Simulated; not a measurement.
# AgI (F-43m): heat capacity C_V against temperature, fitted and tested on a withheld row

The database entry behind the starting cell differs from later determinations by our own check (about 0.3 % short), so it need not match the best structure at ambient conditions.

System: AgI (F-43m), 1 Ag and 1 I in the cell. Cell as run: a = 4.489, b = 4.489, c = 4.489 Å, angles 60.0, 60.0, 60.0°, 2 atoms. From the study “AgI (F-43m): from the cell to its phonons”.

Method: DFT LDA, scalar-relativistic, plane waves, PAW; PAW set soft_1. Settings shared by all rows: cutoff 420 eV, 12×12×12 k-mesh, 4×4×4 q-mesh, fixed occupations, PAW set soft 1. The program's warnings: phonon interpolation lacks quadrupole term. Without the field, the optical modes at Γ form one degenerate level at 118 cm⁻¹. With the macroscopic field of the longitudinal modes the top of the zone-centre spectrum lies at 130 cm⁻¹, against 118 cm⁻¹ without it. Spin-orbit coupling is left out, which can matter for the heavy elements here. These are harmonic frequencies at zero temperature: anharmonic shifts, linewidths and thermal expansion are left out.

Harmonic thermodynamic functions per atom, from the density of states. Interpolated from a 4×4×4 q mesh.

Results; the value marked ? is withheld:

```csv
temperature (K),heat capacity C_V (J/mol-atom/K)
0,0.00
50,15.02
100,21.36
200,?
300,24.49
400,24.68
500,24.78
600,24.83
700,24.86
800,24.88
900,24.89
1000,24.90
```

Choose a law, fit it, and give the withheld heat capacity C_V (temperature = 200 K).

**Law.** At high temperature the harmonic heat capacity approaches 3R as C_V = 3R (1 − Θ²/20T² + b/T⁴), a parabola in 1/T², with Θ the second-moment Debye temperature. Only rows above 0.85 × 3R are used. In symbols, C_V = c0 + c1 w + c2 w², w = 10⁴/T², with heat capacity C_V in J/mol-atom/K.

**Fit.** Least squares on 9 rows gives c0 = 24.9431, c1 = -4.1575 and c2 = 0.57434.

```csv
temperature (K),w,computed,fit,computed − fit
100,1,21.36,21.360,0.000
300,0.11111,24.49,24.488,0.002
400,0.0625,24.68,24.685,-0.005
500,0.04,24.78,24.778,0.002
600,0.027778,24.83,24.828,0.002
700,0.020408,24.86,24.858,0.002
800,0.015625,24.88,24.878,0.002
900,0.012346,24.89,24.892,-0.002
1000,0.01,24.90,24.902,-0.002
```

The intercept, 24.94, stands against 3R = 24.94 J/(mol K). From the linear term, Θ = √(−20 × 10⁴ c1 / c0) = 183 K.

**Prediction.** At temperature = 200 K, w = 0.25, so the law predicts 23.940 J/mol-atom/K. The computed value is 23.94 J/mol-atom/K, within one unit of its last digit of the prediction. The row lies between fitted rows, so this is an interpolation. The miss is of the size of the rounding of the printed values.

Cost of the run (DFPT phonons, LDA, AgI, 2 atoms, k-mesh 12×12×12, cutoff 420 eV, q-mesh 4×4×4): 5.5 min of wall time on 4 threads of AMD EPYC 7R13 (Zen 3), shared host.

[Logs are printed without paths, hosts, clocks, repeated set-up lines and the standing remarks that a program may print on its own settings, such as how far it seeks lower states.]

[Hosts, paths, dates, database ids (printed as entryN), source tags and the programs' standing remarks are cut or masked in the printed files.]
